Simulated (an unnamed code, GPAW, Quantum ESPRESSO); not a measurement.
# Angle-resolved view of monolayer T-ZrS2

Aim: the bands that angle-resolved photoemission would see on monolayer T-ZrS2, and the vacuum level.

Main program and level: unnamed code, Quantum ESPRESSO 7.5 and GPAW 26.7.0; DFT, PBEsol, plane-wave PAW, default files, scalar-relativistic, in the first sound run; inputs show where later runs differ.

## (1) Set-up

It takes space group P-3m1 (No. 164, trigonal). The conventional cell has a = 3.630 Å, b = 3.630 Å, c = 5.850 Å, α = 90.00°, β = 90.00°, γ = 120.00°. Nearest to Zr lie 6 S at 2.55 Å. Nearest to S lie 3 Zr at 2.55 Å. Farther neighbours and most contacts between anions are not listed.

## (2) The crystal that the slab is cut from

The crystal itself, as given and without relaxation, is the reference for what the surface changes.

input.yaml

```yaml
crystal:
  lattice:
    - [3.6299990406, 0.0, 0.0]
    - [-1.8149995203, 3.1436713848, 0.0]
    - [0.0, 0.0, 5.85]
  atoms:
    - { symbol: Zr, position: [0.0, 0.0, 0.0] }
    - { symbol: S, position: [0.6666666667, 0.3333333333, 0.7508] }
    - { symbol: S, position: [0.3333333333, 0.6666666667, 0.2492] }
kpoints:
  mp_grid: { grid: [12, 12, 6] }
scf:
  occupations: { method: fermi_dirac, width: 0.02 }
  n_extra_bands: 12
hamiltonian:
  xc: pbesol
  pseudopotentials: { kind: paw }
output:
  forces: true
  stress: true
  efg: { contact_densities: true }
  dos:
    projected: true
    de: 0.05
    e_range: [-30, 12]
    nscf_kmesh: { grid: [12, 12, 8] }
```

The run is started by

```console
$ dft run input.yaml --threads 4 --pin off --max-ram 12288MiB --backend cpu --events-out ev --progress --plain --runs-dir out
```

Numbers of over 12 decimals in the logs are rounded to 6 here.

What it wrote:

```text
scf.n_extra_bands = 12 over 12 filled bands (N_el = 24.0): the run solves 24 bands
Zr: output.efg is read without spin–orbit coupling, which moves field gradients at and beside such atoms by some per cent and up to a factor of two; PAW files take it under magnetization.noncollinear and magnetization.spin_orbit
Engine: dft, aarch64-unknown-linux-gnu
Pseudopotentials: kind: paw
Pseudopotential: Zr, paw, valence charge 12, recommended cutoff 420 eV (normal), Zr.paw
Pseudopotential: S, paw, valence charge 6, recommended cutoff 420 eV (normal), S.paw
Functional definition: PBEsol
  exchange = pbesol_x
  correlation = pbesol_c
Crystal: 3 atoms, lattice volume = 66.757 Å³
Basis set: ecut = 420 eV, 1303 PW (Γ), exchange–correlation on 50×50×80 points (8 copies of the dense FFT grid, shifted against one another)
Bands: 24, of which v1, the nominal top of the filled ones, is band 12 counted from 1 (11 counted from 0)
Symmetry: 12 space group operations
Space group: P-3m1 (ITA 164), of the structure as read, at distance tolerance 4.1e-5 Å
k-points: 100 of 864
Non-local potential: Zr, projectors of the file, l = 0: 3, l = 1: 2, l = 2: 2, l = 3: 2
Non-local potential: S, projectors of the file, l = 0: 2, l = 1: 2, l = 2: 2
PAW form: soft (Blöchl's): semilocal exchange-correlation on the pseudo side does not see the compensation charge
PAW frozen core: Zr, regenerated for the run's functional, and the local potential with it (the file was generated under x = pbe(κ = 0.804, μ = 0.219515), c = pbe(β = 0.066725))
PAW frozen core: S, regenerated for the run's functional, and the local potential with it (the file was generated under x = pbe(κ = 0.804, μ = 0.219515), c = pbe(β = 0.066725))
PAW one-centre angular grid: Zr, 590 points (default); XC on 64 Gauss nodes
PAW one-centre angular grid: S, 110 points (default); XC on 64 Gauss nodes
Initial density: superposition of atomic densities (neutral atoms: chi_scale 0, normalization atom), corrected by the library's trained network
Initial wavefunctions: pseudopotential atomic-orbital guess
Functional: x = pbesol(κ = 0.804, μ = 0.123457), c = pbesol(β = 0.046)
SCF iter   1: F=—  HF=-5903.163450 eV  |F-HF|=—  |Δ(HF+E_count)|=         —  Δρ=5.43e-3  dr2=4.23e-2  ethr=1.77e-3  ⟨swp⟩=6.3  Hψ=12296  notcnv=0  defer=77
preconditioner: auto → Resta (q_TF=auto, 2.301 Å⁻¹)  ε∞=3.3  [insulator: Δε(μ)=0.637 eV  Ē_g=11.927 eV  σ=0.020 eV  W_gap=1.00  n_scr=22 (ndim 8)  ℏωp=18.2 eV  f_vac=0.013  D(μ)=0.00/eV (n_scr^D=0)  ε∞_Penn≈3.3]
SCF iter   2: F=—  HF=-5903.155186 eV  |F-HF|=—  |Δ(HF+E_count)|=   8.26e-3  Δρ=1.75e-3  dr2=2.63e-3  ethr=1.76e-4  ⟨swp⟩=2.0  Hψ=3705  notcnv=0  defer=619
SCF iter   3: F=—  HF=-5903.154870 eV  |F-HF|=—  |Δ(HF+E_count)|=   3.16e-4  Δρ=9.90e-4  dr2=6.48e-4  ethr=1.10e-5  ⟨swp⟩=2.8  Hψ=3153  notcnv=0  defer=619
SCF iter   4: F=—  HF=-5903.154893 eV  |F-HF|=—  |Δ(HF+E_count)|=   2.30e-5  Δρ=3.33e-4  dr2=8.00e-5  ethr=2.70e-6  ⟨swp⟩=2.0  Hψ=2569  notcnv=0  defer=619
SCF iter   5: F=—  HF=-5903.154952 eV  |F-HF|=—  |Δ(HF+E_count)|=   5.81e-5  Δρ=5.22e-5  dr2=2.34e-6  ethr=3.34e-7  ⟨swp⟩=2.9  Hψ=3006  notcnv=0  defer=619
SCF iter   6: F=-5903.154953 eV  HF=-5903.154953 eV  |F-HF|=2.91e-8  |Δ(HF+E_count)|=   1.19e-6  Δρ=6.38e-6  dr2=3.61e-8  ethr=4.17e-10  ⟨swp⟩=8.2  Hψ=12521  notcnv=0
SCF 1 converged in 6 iterations: F = -5903.154953 eV  dr2 = 3.61e-8
  greatest PAW one-centre occupation: 0.996 electrons in one spin orbital (limit 2), on the Zr atom at site 0 (counted from 0), in its partial waves of l = 0
NSCF: frozen V_eff on 131 k-points
SCF converged after 6 iterations
Free energy (F): -5903.154953 eV
Harris-Foulkes:  -5903.154953 eV  (|F-HF|=2.91e-8)
Internal energy: -5903.154953 eV  (E = F + TS)
E sigma→0 (E₀):  -5903.154953 eV
Fermi energy:    7.673548 eV
--- Per-component energies (eV) ---
  E_band       = -160.437833
  E_kinetic    = 546.612162
  E_local      = -1280.493073  (includes V_loc(G=0)·N_el)
  E_nonlocal   = 136.705096
  E_hartree    = 446.691667
  E_xc         = -353.517688
  E_vxc        = -366.065858  (∫ρ·V_xc dr)
  E_paw        = -4067.730162  (= ΣΔE_a)
  E_vpaw       = -90.584216  (= ΣTr[D̂ρ^β])
  E_aug_tail   = 0.000025  (compensation charges beyond the density's cutoff)
  E_ewald      = -1331.712599
  E_core_change = 0.289619  (= ΣΔE_core)
  E_smearing   = -0.000000  (= −TS)
  E_closure    = -0.000000  (closes the sum)
  Σ components = -5903.154953   (vs F -5903.154953, Δ=0.00e0)
--- Forces (eV/Å), atoms counted from 1 ---
  atom   1  Zr     0.00000000     0.00000000     0.00000000
  atom   2  S      0.00000000     0.00000000     0.07419613
  atom   3  S      0.00000000    -0.00000000    -0.07419613
  max |Σ_I F_I| component: 1.39e-17 eV/Å
--- Stress (GPa, compression-positive) ---
       -0.405196       0.000000      -0.000000
       -0.000000      -0.405196      -0.000000
       -0.000000      -0.000000      -0.350714
  P = ⅓ Tr σ = -0.3870 GPa (-3.870 kbar)
--- PAW observables at the nuclei: V_zz in 10²¹ V/m², potentials from the cell's mean, atoms counted from 1 ---
  atom   1  Zr V_zz =    -1.524996   η = 0.0000   by run symmetry: allowed
            electrostatic potential = -5920.748669 V   contact ρ = 489714.904257 e/Å³
  atom   2  S  V_zz =    +0.119330   η = 0.0000   by run symmetry: allowed
            electrostatic potential = -1634.286998 V   contact ρ = 19701.343136 e/Å³
  atom   3  S  V_zz =    +0.119330   η = 0.0000   by run symmetry: allowed
            electrostatic potential = -1634.286998 V   contact ρ = 19701.343136 e/Å³
--- Band table (eV; the first three rows and the last of 100) ---
  k-point 0: bands = [... 8 lower, 4.4491, 7.1962, 7.1962, 7.2909, 8.7905, 8.7905, 9.4920, 12.1489, ... 8 higher]
  k-point 1: bands = [... 8 lower, 4.4600, 6.8122, 7.1560, 7.1560, 8.7805, 8.7805, 9.6710, 12.2519, ... 8 higher]
  k-point 2: bands = [... 8 lower, 4.4823, 5.8947, 7.0774, 7.0774, 8.7599, 8.7599, 9.8647, 12.4694, ... 8 higher]
  k-point 99: bands = [... 8 lower, 4.1214, 5.1394, 5.3958, 5.3958, 9.6048, 10.0792, 10.0792, 12.9519, ... 8 higher]
```

The job ended after 4.2 s (4 threads of Arm Neoverse V2, shared host; peak memory 0.47 GiB; 14 s of CPU time).

The column dr2 measures how far the density is from self-consistency, as an energy; F and HF (Harris–Foulkes) agree once it is small.

This step gave:

| Quantity | Value |
| --- | --- |
| free energy | -5903.1550 eV |
| Fermi energy | 7.674 eV |
| symmetry operations | 12 |
| pressure | -0.3870 GPa |
| gap on the k-mesh | 0.7220 eV |
| zero of energy | valence-band maximum |
| share of occupied states in no projected shell | 0.0061 of the occupied states in the window |

Maxima picked by a test of local sharpness, so broad peaks and shoulders can be missing; peaks within 0.45 eV of a curve's cut are left out. Valence peaks, by row:

```
photon energy (eV)  binding energy (eV)  height (% of the maximum within 13 eV)  main shell  its share (%)
              21.2                2.632                                     100       Zr 4d          66.65
              21.2                1.382                                   48.88        S 3p          61.12
               150                26.93                                   73.29       Zr 4p          97.23
               150                11.58                                   70.32        S 3s          90.52
               150                3.432                                   67.89        S 3p          81.43
               150                2.582                                     100        S 3p           77.7
               150                1.332                                   76.04        S 3p          90.89
               900                26.93                                   279.8       Zr 4p          99.42
               900                11.58                                     100        S 3s          89.23
               900                2.582                                   77.74        S 3p          51.18
               900                1.382                                   47.23        S 3p          74.64
              1487                26.93                                   316.1       Zr 4p          99.57
              1487                11.58                                     100        S 3s          91.76
              1487                2.582                                   54.86        S 3p          48.51
              1487                1.382                                   32.83        S 3p          71.83
              9252                26.93                                   298.8       Zr 4p          99.67
              9252                11.58                                     100        S 3s          95.94
              9252                2.582                                   13.44        S 3p          37.65
```

The spectra weight each projected shell by its atomic cross section (Dirac–Hartree–Slater) and angular factor, for unpolarised light with the analyser at 60° from the beam. Broadening, on top of any smearing of the DOS itself: a Gaussian of 0.3 eV and a Lorentzian of 0.2 eV plus 0.03 times the binding energy (full widths), Fermi edge at 77 K. Curves are cut 10 eV under the photon energy, above any shell that the free atom's threshold puts out of reach, or at the lower edge of the window: 10.4 eV at 21.2 eV, 28.6 eV at 150 eV, 28.6 eV at 900 eV, 28.6 eV at 1486.7 eV and 28.6 eV at 9251.7 eV. Dipole terms alone, which is rough above 3 keV; no background, satellites or final-state effects.

How the area divides among the shells (%):

```
shell  21.2 eV  150 eV  900 eV  1486.7 eV  9251.7 eV
Zr 5s      0.0     0.4     0.5        0.6        1.9
Zr 4p      0.0    22.4    56.3       63.9       72.7
Zr 4d     55.8     9.3    10.3        7.4        1.3
 S 3s      0.0    18.4    16.5       17.1       21.5
 S 3p     44.1    49.4    16.3       10.9        2.5
```

Cross sections used, in Mb an electron:

```
shell  21.2 eV  150 eV  900 eV  1486.7 eV  9251.7 eV
Zr 5s    0.033  0.0092  5.4e-4     2.2e-4     5.6e-6
Zr 4p        -   0.056  0.0062     0.0024     2.3e-5
Zr 4d      5.5   0.047  0.0023     5.6e-4     8.7e-7
 S 3s        -   0.067  0.0028     9.8e-4     1.0e-5
 S 3p      1.1   0.071  0.0011     2.5e-4     5.0e-7
```

## (3) Relaxing the atoms

System of this step: ZrS2. The cell holds 3 atoms: 2 S and 1 Zr. Cell: a = 3.630 Å, b = 3.630 Å, c = 17.916 Å, α = 90.0°, β = 90.0°, γ = 120.0°. It derives from ZrS2. How the cell was made: sheets cut from a layered crystal; 1 sheet. Regions: L1, 1 atom (1 S); L2, 1 atom (1 Zr); L3, 1 atom (1 S). Vacuum lies along c.

Levels and vacuum steps follow bond lengths, so the atoms are relaxed first. A dispersion term is on.

input.yaml

```yaml
crystal:
  lattice:
    - [3.629999041, 0.0, 0.0]
    - [-1.81499952, 3.143671385, 0.0]
    - [0.0, 0.0, 17.91564]
  atoms:
    - { symbol: S, position: [0.333333333, 0.666666667, 0.58137136] }
    - { symbol: Zr, position: [0.0, 0.0, 0.5] }
    - { symbol: S, position: [0.666666667, 0.333333333, 0.41862864] }
kpoints:
  mp_grid: { grid: [6, 6, 1] }
scf:
  occupations: { method: fermi_dirac, width: 0.02 }
  n_extra_bands: 8
hamiltonian:
  xc: pbesol
  pseudopotentials: { kind: paw }
  dispersion: d3bj
output:
  forces: true
  write_potential: true
  volumetric_format: []
relax:
  f_tol: 0.03
  max_steps: 45
```

What it wrote:

```text
[...]
Crystal: 3 atoms, lattice volume = 204.445 Å³
Basis set: ecut = 420 eV, 3923 PW (Γ), exchange–correlation on 50×50×240 points (8 copies of the dense FFT grid, shifted against one another)
Bands: 20, of which v1, the nominal top of the filled ones, is band 12 counted from 1 (11 counted from 0)
Symmetry: 12 space group operations
[...]
k-points: 7 of 36
[...]
SCF iter   1: F=—  HF=-5903.700008 eV  |F-HF|=—  |Δ(HF+E_count)|=         —  Δρ=2.84e-3  dr2=2.99e-2  ethr=1.77e-3  ⟨swp⟩=7.6  Hψ=893  notcnv=0  defer=1
[...]
SCF iter   6: F=-5903.696276 eV  HF=-5903.696276 eV  |F-HF|=2.64e-7  |Δ(HF+E_count)|=   7.67e-5  Δρ=9.11e-6  dr2=1.27e-7  ethr=3.57e-8  ⟨swp⟩=12.4  Hψ=966  notcnv=0
SCF 1 converged in 6 iterations: F = -5903.696276 eV  dr2 = 1.27e-7
[...]
relax step   1: F+E_penalty+E_count = -5903.69627635 eV  Δ(F+E_penalty+E_count) = +0.000e0 eV  max|allowed force component| = 1.448e-1 eV/Å  Δτ_max = 0.0000 Å  (6 SCF iters, dr2 threshold 2.25e-5 eV, accepted)
[...]
iter 1 solved again at ethr=2.50e-5 eV; its pass at ethr=3.10e-3 eV (dr2=6.01e-3 eV) is discarded
[...]
SCF iter   5: F=-5903.695922 eV  HF=-5903.695922 eV  |F-HF|=4.80e-8  |Δ(HF+E_count)|=   2.15e-7  Δρ=1.22e-5  dr2=1.57e-7  ethr=5.46e-9  ⟨swp⟩=11.6  Hψ=948  notcnv=0
SCF 2 converged in 5 iterations: F = -5903.695922 eV  dr2 = 1.57e-7
relax step   2: F+E_penalty+E_count = -5903.69592204 eV  Δ(F+E_penalty+E_count) = +3.543e-4 eV  max|allowed force component| = 1.594e-1 eV/Å  Δτ_max = 0.0263 Å  (5 SCF iters, dr2 threshold 1.31e-6 eV, rejected (line search))
SCF iter   1: F=—  HF=-5903.698450 eV  |F-HF|=—  |Δ(HF+E_count)|=         —  Δρ=4.63e-4  dr2=1.73e-3  ethr=7.05e-5  ⟨swp⟩=3.1  Hψ=365  notcnv=0  defer=19
[...]
SCF iter   5: F=-5903.698101 eV  HF=-5903.698101 eV  |F-HF|=1.55e-8  |Δ(HF+E_count)|=   1.96e-7  Δρ=6.70e-6  dr2=4.81e-8  ethr=4.17e-10  ⟨swp⟩=11.1  Hψ=913  notcnv=0
SCF 3 converged in 5 iterations: F = -5903.698101 eV  dr2 = 4.81e-8
relax step   3: F+E_penalty+E_count = -5903.69810091 eV  Δ(F+E_penalty+E_count) = -1.825e-3 eV  max|allowed force component| = 2.625e-3 eV/Å  Δτ_max = 0.0128 Å  (5 SCF iters, accepted)
NSCF: frozen V_eff on 7 k-points
the band table was solved once a step of the walk had ended and its energy, with any forces and stress, was formed, with the checks that follow a solve (1235 applications of the Hamiltonian). They found nothing against the state; the energy, forces and stress were not computed again (output.eigenvalues in the input reference)
SCF converged after 5 iterations
Free energy (F): -5903.698101 eV
[...]
Internal energy: -5903.698101 eV  (E = F + TS)
E sigma→0 (E₀):  -5903.698101 eV
Fermi energy:    -1.444418 eV
[...]
--- Forces (eV/Å), atoms counted from 1 ---
  atom   1  S     -0.00000000    -0.00000000     0.00262500
  atom   2  Zr     0.00000000    -0.00000000     0.00000000
  atom   3  S     -0.00000000     0.00000000    -0.00262500
  max |Σ_I F_I| component: 3.70e-17 eV/Å
--- Band table (eV; the first three rows and the last of 7) ---
  k-point 0: bands = [... 8 lower, -4.6708, -2.8817, -1.9573, -1.9573, -0.3448, -0.3448, 0.6008, 3.3578, ... 4 higher]
  k-point 1: bands = [... 8 lower, -4.5131, -3.4270, -2.5654, -2.4311, -0.3386, 0.4351, 0.9817, 2.5567, ... 4 higher]
  k-point 2: bands = [... 8 lower, -4.4449, -4.3876, -2.9510, -2.7984, -0.7419, 1.2106, 1.5285, 3.3091, ... 4 higher]
  k-point 6: bands = [... 8 lower, -5.1739, -3.8491, -3.8491, -3.5865, 0.4167, 1.2156, 1.2156, 3.4470, ... 4 higher]
--- Relaxed structure (3 steps of the walk, 2 accepted, 0 SCFs on fresh bases) ---
  F+E_penalty+E_count = -5903.69810091 eV   max|allowed force component| = 2.625e-3 eV/Å
  atoms:
    - { symbol: S, position: [0.333333, 0.666667, 0.580656] }
    - { symbol: Zr, position: [0, 0, 0.500000] }
    - { symbol: S, position: [0.666667, 0.333333, 0.419344] }
```

Wall time 1.3 s (4 threads); peak memory 0.44 GiB.

Relaxation path:

```
step  energy less that of the first step (eV)  largest force component (eV/Å)
   1                                   0.0000                          0.1448
   2                                   0.0004                          0.1594
   3                                  -0.0018                          0.0026
```

Relaxation step 2 was tried and not accepted.

Forces are held to the 12 operations that the run works with; a distortion that breaks them can't arise in this run.

The atoms that moved most (Å):

```
atom     dx     dy      dz  length
  S1  0.000  0.000  -0.013   0.013
  S3  0.000  0.000   0.013   0.013
```

The relaxed structure:

```xyz
3
Lattice="3.6300 0.0000 0.0000 -1.8150 3.1437 0.0000 0.0000 0.0000 17.9156" Properties=species:S:1:pos:R:3
S     0.0000    2.0958   10.4028
Zr    0.0000    0.0000    8.9578
S     1.8150    1.0479    7.5128
```

A gap read on the k-mesh alone can miss the band edges.

This step gave:

* free energy: -5903.6981 eV
* Fermi energy: -1.444 eV
* gap on the k-mesh: 1.034 eV
* ionisation potential, upper face: 6.372 eV
* upper vacuum level less the lowest empty level (Kohn–Sham affinity): 5.338 eV
* ionisation potential, lower face: 6.372 eV

The relaxation ends 0.6 meV an atom lower, with a largest force component of 0.0026 eV/Å.

[end of part 1 of 9]

[Logs are printed without paths, hosts, clocks, repeated set-up lines and the standing remarks that a program may print on its own settings, such as how far it seeks lower states.]

[Hosts, paths, dates, database ids (printed as entryN), source tags and the programs' standing remarks are cut or masked in the printed files.]

[Maps of the electrostatic potential energy from the unnamed code leave out the sawtooth potential of an applied field or a dipole correction, so their vacuum need not be flat; work functions include it.]
